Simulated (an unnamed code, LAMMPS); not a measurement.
# Hybrid functionals on amorphous 64SiO2-25Y2O3-11Al2O3 (mol %) (164 atoms)

What does exact exchange change in amorphous 64SiO2-25Y2O3-11Al2O3 (mol %) (164 atoms)?

Program: the unnamed code. Level of theory: Kohn-Sham DFT, PBE, PAW (set soft_2), plane waves. Results are calculated unless marked as measured.

### 1. The starting structure

The cell holds 164 atoms: 28 Si, 22 Y, 10 Al and 104 O. Its edges and angles: a = 13.250 Å, b = 13.250 Å, c = 13.250 Å, α = 90.0°, β = 90.0°, γ = 90.0°. 164 atoms (28 Si, 22 Er, 10 Al, 104 O) placed at random at 4.5 g/cm³, melted at 5000 K for 10 ps at fixed volume with the Morse and Coulomb pair potential with partial charges (Pedone, Malavasi, Menziani, Cormack and Segre, J. Phys. Chem. B 110, 11780 (2006)). Quenched from 5000 K to 300 K at 300 K/ps and fixed volume, held 10 ps at zero pressure, then minimised at fixed cell. Then Er was replaced by Y and the cell scaled by 1.01 (the potential has no terms for the new elements, so the cell is a start for a DFT relaxation).

What the set-up can't give: The quench rate of 300 K/ps is orders of magnitude faster than experiment, which tends to freeze in extra defects. The starting topology of bonds comes from the classical model, and needn't be the one that DFT or experiment would give. The Brillouin zone is sampled at Γ only, in a cell whose shortest periodic width is 13 Å.

### 2. The classical run that made the cell

A classical potential supplies the starting structure, since it reaches far longer times than DFT.

This step: classical MD, Morse and Coulomb pair potential with partial charges (Pedone, Malavasi, Menziani, Cormack and Segre, J. Phys. Chem. B 110, 11780 (2006)) (LAMMPS 22 Jul 2025 - Update 4).

File in.lmp:

```
# melt-quench of Si28Er22Al10O104
units metal
atom_style charge
boundary p p p
region box block 0 13.3129 0 13.3129 0 13.3129
create_box 4 box
mass 1 28.0850   # Si
mass 2 167.2590   # Er
mass 3 26.9815   # Al
mass 4 15.9990   # O
create_atoms 1 random 28 422297 NULL overlap 1.5 maxtry 2000
create_atoms 2 random 22 422304 NULL overlap 1.5 maxtry 2000
create_atoms 3 random 10 422311 NULL overlap 1.5 maxtry 2000
create_atoms 4 random 104 422318 NULL overlap 1.5 maxtry 2000
pair_style hybrid/overlay pedone 5.5 coul/long 8.0
pair_coeff * * coul/long
pair_coeff 1 4 pedone 0.340554 2.006700 2.100000 1   # Si-O
pair_coeff 2 4 pedone 0.040448 2.294078 2.837722 3   # Er-O
pair_coeff 3 4 pedone 0.361581 1.900442 2.164818 0.9   # Al-O
pair_coeff 4 4 pedone 0.042395 1.379316 3.618701 22   # O-O
set type 1 charge 2.4
set type 2 charge 1.8
set type 3 charge 1.8
set type 4 charge -1.2
kspace_style pppm 1.0e-4
neigh_modify delay 0 every 1 check yes
thermo_style custom step time temp pe press density
thermo_modify norm yes
timestep 0.002
thermo 100
min_style cg
minimize 1e-4 1e-4 200 2000
reset_timestep 0
velocity all create 5000 422298 mom yes dist gaussian
# [... 14 lines left out ...]
thermo 1666
fix md all npt temp 300 300 0.2 iso 0 0 2
run 5000 post no
unfix md
thermo 100
min_style cg
minimize 0 1e-3 2000 20000
write_dump all custom glass.dump id type xs ys zs modify sort id
```

Started as:

```console
lmp -in in.lmp -log none -nocite
```

Numbers of over 12 decimals in the logs are rounded to 6 here.

Output:

```text
LAMMPS (22 Jul 2025 - Update 4)
Created orthogonal box = (0 0 0) to (13.3129 13.3129 13.3129)
Created 28 atoms
Created 22 atoms
Created 10 atoms
Created 104 atoms
PPPM initialization ...
  G vector (1/distance) = 0.38455075
  grid = 15 15 15
  estimated relative force accuracy = 5.1709142e-05
   Step          Time           Temp          PotEng         Press         Density
         0   0              0             -3.7964293      609466.98      4.5039826
       100   0.2            0             -14.579017     -18439.179      4.5039826
Loop on 1 MPI rank(s) for 100 steps with 164 atoms
Minimization stats:
  Stopping criterion = energy tolerance
  Energy initial, next-to-last, final =
     -3.79642929560186  -14.5775686236458  -14.5790173323211
  Force two-norm initial, final = 370.08972 3.5587607
  Iterations, force evaluations = 100 131
   Step          Time           Temp          PotEng         Press         Density
         0   0              5000          -14.579017      29250.383      4.5039826
       500   1              2450.8356     -14.350148      11299.317      4.5039826
      1000   2              2180.6015     -14.40556      -16603.802      4.5039826
Loop on 1 MPI rank(s) for 1000 steps with 164 atoms
[... 3 lines left out ...]
      2499   4.998          5077.0026     -13.871997      31292.671      4.5039826
      3332   6.664          4813.7845     -13.903125      40450.44       4.5039826
      4165   8.33           4918.8842     -13.86584       41466.66       4.5039826
      4998   9.996          5335.597      -13.965423      53756.45       4.5039826
      5831   11.662         5400.9054     -13.888194      62330.195      4.5039826
[... 1 line left out ...]
Loop on 1 MPI rank(s) for 5000 steps with 164 atoms
   Step          Time           Temp          PotEng         Press         Density
[... 12 lines left out ...]
Loop on 1 MPI rank(s) for 7833 steps with 164 atoms
   Step          Time           Temp          PotEng         Press         Density
[... 3 lines left out ...]
     18326   36.652         294.2769      -14.70401      -2099.2338      4.7662302
     18833   37.666         245.57704     -14.706574     -13687.75       4.7065381
Loop on 1 MPI rank(s) for 5000 steps with 164 atoms
   Step          Time           Temp          PotEng         Press         Density
     18833   37.666         245.57704     -14.706574     -13687.747      4.7065381
     18851   37.702         245.57704     -14.743253     -7093.0708      4.7065381
Loop on 1 MPI rank(s) for 18 steps with 164 atoms
Minimization stats:
  Stopping criterion = linesearch alpha is zero
  Energy initial, next-to-last, final =
     -14.7065742974555  -14.7432527365891  -14.7432527365891
  Force two-norm initial, final = 15.405111 0.63298353
  Iterations, force evaluations = 18 69
```

Hardware: 1 thread of Arm Neoverse V1, shared host.

### 3. Plane-wave single point

This run is the reference for what follows, at a cutoff of 420 eV.

File input.yaml:

```yaml
crystal:
  lattice:
    - [13.2503, 0.0, 0.0]
    - [0.0, 13.2503, 0.0]
    - [0.0, 0.0, 13.2503]
  atoms:
    - { symbol: Si, position: [0.31948, 0.81984, 0.60563] }
    - { symbol: Si, position: [0.75154, 0.00861, 0.31622] }
    - { symbol: Si, position: [0.1096, 0.83758, 0.10274] }
    - { symbol: Si, position: [0.94552, 0.76516, 0.70432] }
    - { symbol: Si, position: [0.83696, 0.22436, 0.56524] }
    - { symbol: Si, position: [0.88123, 0.46083, 0.79848] }
    - { symbol: Si, position: [0.54414, 0.84006, 0.64377] }
    - { symbol: Si, position: [0.83716, 0.37264, 0.99289] }
    - { symbol: Si, position: [0.42161, 0.46722, 0.93632] }
    - { symbol: Si, position: [0.50803, 0.52882, 0.58368] }
    - { symbol: Si, position: [0.0261, 0.97023, 0.60757] }
    - { symbol: Si, position: [0.14455, 0.06905, 0.11379] }
    - { symbol: Si, position: [0.30002, 0.99163, 0.2709] }
    - { symbol: Si, position: [0.044, 0.55571, 0.66468] }
    - { symbol: Si, position: [0.26745, 0.46262, 0.10775] }
    - { symbol: Si, position: [0.99902, 0.37694, 0.52152] }
    - { symbol: Si, position: [0.53365, 0.08152, 0.5925] }
    - { symbol: Si, position: [0.88228, 0.1366, 0.95938] }
    - { symbol: Si, position: [0.09159, 0.77951, 0.88518] }
    - { symbol: Si, position: [0.29826, 0.06883, 0.62628] }
    - { symbol: Si, position: [0.72625, 0.9972, 0.84503] }
    - { symbol: Si, position: [0.1983, 0.3422, 0.78759] }
    - { symbol: Si, position: [0.17026, 0.86401, 0.441] }
    - { symbol: Si, position: [0.37195, 0.50065, 0.32389] }
    - { symbol: Si, position: [0.49098, 0.00485, 0.37626] }
    - { symbol: Si, position: [0.81549, 0.39453, 0.21986] }
    - { symbol: Si, position: [0.51921, 0.19296, 0.12602] }
    - { symbol: Si, position: [0.03298, 0.72205, 0.30388] }
    - { symbol: "Y", position: [0.71856, 0.23872, 0.75688] }
    - { symbol: "Y", position: [0.7716, 0.93324, 0.57582] }
    - { symbol: "Y", position: [0.61999, 0.55814, 0.82564] }
    - { symbol: "Y", position: [0.54367, 0.74337, 0.40554] }
    [... 126 atom lines left out ...]
    - { symbol: O, position: [0.84081, 0.79783, 0.51419] }
    - { symbol: O, position: [0.40727, 0.55302, 0.85444] }
    - { symbol: O, position: [0.13008, 0.31943, 0.26236] }
    - { symbol: O, position: [0.9879, 0.52195, 0.7745] }
    - { symbol: O, position: [0.43664, 0.59598, 0.28594] }
    - { symbol: O, position: [0.56993, 0.27749, 0.05139] }
kpoints:
  mp_grid: { grid: [1, 1, 1] }
hamiltonian:
  xc: pbe
scf:
  occupations: { method: fixed }
output:
  forces: true
  stress: true
  populations: true
  dos:
    method: { smearing: { sigma: 0.08 } }
    de: 0.1
    projected: { site_lists: { Al: [Al], O: [O], Si: [Si], "Y": ["Y"] } }
  eigenvalues: true
  write_density: true
  write_potential: true
  volumetric_format: npy
```

Started as:

```console
dft run input.yaml --threads 4 --pin off --max-ram 15872MiB --backend cpu --events-out ev --progress --plain --runs-dir out
```

Output:

```text
Engine: dft, aarch64-unknown-linux-gnu
Pseudopotentials: kind: paw
Pseudopotential: Si, paw, valence charge 4, recommended cutoff 420 eV (normal), Si.paw
Pseudopotential: Y, paw, valence charge 11, recommended cutoff 420 eV (normal), Y.paw
Pseudopotential: Al, paw, valence charge 3, recommended cutoff 420 eV (normal), Al.paw
Pseudopotential: O, paw, valence charge 6, recommended cutoff 420 eV (normal), O.paw
[... 5 lines on functional and potentials left out ...]
Crystal: 164 atoms, lattice volume = 2326.361 Å³
Basis set: ecut = 420 eV, 45553 PW (Γ), exchange–correlation on 180×180×180 points (8 copies of the dense FFT grid, shifted against one another)
Bands: 668, of which v1, the nominal top of the filled ones, is band 504 counted from 1 (503 counted from 0)
Symmetry: 1 space group operations
Space group: P1 (ITA 1), of the structure as read, at distance tolerance 1.3e-4 Å
k-points: 1
[... 9 lines on functional and potentials left out ...]
Initial density: superposition of atomic densities (neutral atoms: chi_scale 0, normalization atom), corrected by the library's trained network
Initial wavefunctions: pseudopotential atomic-orbital guess
Functional: x = pbe(κ = 0.804, μ = 0.219515), c = pbe(β = 0.066725)
SCF iter   1: F=—  HF=-167088.288072 eV  |F-HF|=—  |Δ(HF+E_count)|=         —  Δρ=2.52e-3  dr2=1.78e-1  ethr=1.77e-3  ⟨swp⟩=5.0  Hψ=2241  notcnv=0  defer=162
preconditioner: auto → Resta (q_TF=auto, 2.373 Å⁻¹)  ε∞=3.4  [insulator: Δε(μ)=2.845 eV  Ē_g=15.275 eV  n_scr=514 (ndim 8)  ℏωp=23.9 eV  f_vac=0.116  ε∞_Penn≈3.4]
SCF iter   2: F=—  HF=-167088.285625 eV  |F-HF|=—  |Δ(HF+E_count)|=   2.45e-3  Δρ=1.37e-3  dr2=4.19e-2  ethr=1.77e-5  ⟨swp⟩=2.0  Hψ=1253  notcnv=0  defer=162
SCF iter   3: F=—  HF=-167088.289920 eV  |F-HF|=—  |Δ(HF+E_count)|=   4.29e-3  Δρ=6.14e-4  dr2=1.26e-2  ethr=4.16e-6  ⟨swp⟩=3.0  Hψ=843  notcnv=0  defer=162
SCF iter   4: F=—  HF=-167088.292733 eV  |F-HF|=—  |Δ(HF+E_count)|=   2.81e-3  Δρ=2.20e-4  dr2=1.26e-3  ethr=1.25e-6  ⟨swp⟩=3.0  Hψ=958  notcnv=0  defer=162
SCF iter   5: F=—  HF=-167088.293043 eV  |F-HF|=—  |Δ(HF+E_count)|=   3.10e-4  Δρ=1.58e-4  dr2=5.59e-4  ethr=1.25e-7  ⟨swp⟩=2.0  Hψ=990  notcnv=0  defer=162
SCF iter   6: F=—  HF=-167088.293051 eV  |F-HF|=—  |Δ(HF+E_count)|=   7.63e-6  Δρ=3.93e-5  dr2=4.48e-5  ethr=5.54e-8  ⟨swp⟩=2.0  Hψ=834  notcnv=0  defer=162
SCF iter   7: F=—  HF=-167088.293873 eV  |F-HF|=—  |Δ(HF+E_count)|=   8.23e-4  Δρ=2.47e-5  dr2=1.30e-5  ethr=4.44e-9  ⟨swp⟩=2.0  Hψ=1173  notcnv=0  defer=162
SCF iter   8: F=—  HF=-167088.293876 eV  |F-HF|=—  |Δ(HF+E_count)|=   3.12e-6  Δρ=9.33e-6  dr2=2.08e-6  ethr=1.29e-9  ⟨swp⟩=2.0  Hψ=923  notcnv=0  defer=162
SCF iter   9: F=—  HF=-167088.293878 eV  |F-HF|=—  |Δ(HF+E_count)|=   1.59e-6  Δρ=3.94e-6  dr2=3.81e-7  ethr=2.07e-10  ⟨swp⟩=2.0  Hψ=987  notcnv=0  defer=162
SCF iter  10: F=-167088.293878 eV  HF=-167088.293878 eV  |F-HF|=1.46e-10  |Δ(HF+E_count)|=   1.57e-7  Δρ=1.87e-6  dr2=7.78e-8  ethr=9.92e-12  ⟨swp⟩=21.0  Hψ=6161  notcnv=0
SCF 1 converged in 10 iterations: F = -167088.293878 eV  dr2 = 7.78e-8
  greatest PAW one-centre occupation: 0.994 electrons in one spin orbital (limit 2), on the Y atom at site 35 (counted from 0), in its partial waves of l = 0
SCF converged after 10 iterations
Free energy (F): -167088.293878 eV
Harris-Foulkes:  -167088.293878 eV  (|F-HF|=1.46e-10)
Internal energy: -167088.293878 eV  (E = F + TS)
E sigma→0 (E₀):  -167088.293878 eV
Fermi energy:    5.520769 eV
--- Per-component energies (eV) ---
  E_band       = -5245.685317
  E_kinetic    = 26671.784226
  E_local      = -66795.395784  (includes V_loc(G=0)·N_el)
  E_nonlocal   = 6854.780016
  E_hartree    = 24490.766694
  E_xc         = -13526.045013
  E_vxc        = -15894.678892  (∫ρ·V_xc dr)
  E_paw        = -97693.603016  (= ΣΔE_a)
  E_vpaw       = -5063.964428  (= ΣTr[D̂ρ^β])
  E_aug_tail   = 0.262295  (compensation charges beyond the density's cutoff)
  E_ewald      = -47090.843297
  E_smearing   = -0.000000  (= −TS)
  E_closure    = -0.000000  (closes the sum)
  Σ components = -167088.293878   (vs F -167088.293878, Δ=0.00e0)
--- Forces (eV/Å), atoms counted from 1 ---
  atom   1  Si    -0.05054329     2.38807585     0.27788906
  atom   2  Si     0.57580997     1.29993344     0.50885819
  atom   3  Si     1.75534140     1.39277700    -0.24801358
  atom   4  Si     0.72318948    -1.11616014     1.13609035
  atom   5  Si     0.45688533     0.60541652    -0.36824444
  atom   6  Si     0.16018109    -0.81860752    -0.25178223
  atom   7  Si    -1.02122789     0.88323927     0.10204088
  atom   8  Si    -0.67418300    -1.29662962    -1.35454431
  atom   9  Si    -0.51025202    -1.39526768     0.01641927
  atom  10  Si     0.96790413    -0.69961089    -0.70317819
  atom  11  Si     0.49832124    -0.07693402    -1.05910272
  atom  12  Si     0.20131211    -1.40083982     0.23592762
  atom  13  Si     0.21338672    -1.52930869    -0.51033213
  atom  14  Si    -1.27216553    -0.69655569     0.67115881
[...]
atom 163  O      1.09577485     1.53029501    -0.30460113
  atom 164  O      0.34527725     0.40175989     0.44016866
  max |Σ_I F_I| component: 1.61e-4 eV/Å
--- Stress (GPa, compression-positive) ---
        0.589879      -0.519288       0.780679
       -0.519288      -0.956777      -0.482563
        0.780677      -0.482561       1.501092
  P = ⅓ Tr σ = 0.3781 GPa (3.781 kbar)
--- Band table (eV) ---
  k-point 0: bands = ["-36.7498", "-36.7197", "-36.6877", "-36.5878", [... 652 levels ...], "13.6724", "13.6975", "13.7187", "13.7457", "13.7754", "13.8148", "13.8308", "13.8492", "13.8899", "13.9105", "13.9201", "13.9509"]
--- Löwdin populations: 164 sites ---
  site symbol       q [e]
     0     Si      2.2607
     1     Si      2.3177
     2     Si      2.2468
[...]
163      O      6.8541
  spilling = 0.008798 (of n_electrons = 1008.000000)
```

Run time: 97 s. Hardware: 4 threads of Arm Neoverse V1, shared host; peak memory 3.9 GiB.

Numbers from this run:

* free energy: -167088.2939 eV
* free energy per atom: -1018.8311 eV/atom
* SCF cycles: 10
* pressure: 0.3781 GPa
* r.m.s. force component: 0.75 eV/Å
* longest force: 2.728 eV/Å
* Fermi energy: 5.521 eV
* gap (highest filled to lowest empty level): 2.798 eV
* spilling of the projection: 0.008798

The r.m.s. force component of 0.75 eV/Å and the pressure of 0.38 GPa set the scale for the differences below.

[end of part 1 of 3]

[Logs are printed without paths, hosts, clocks, repeated set-up lines and the standing remarks that a program may print on its own settings, such as how far it seeks lower states.]

[Hosts, paths, dates, database ids (printed as entryN), source tags and the programs' standing remarks are cut or masked in the printed files.]
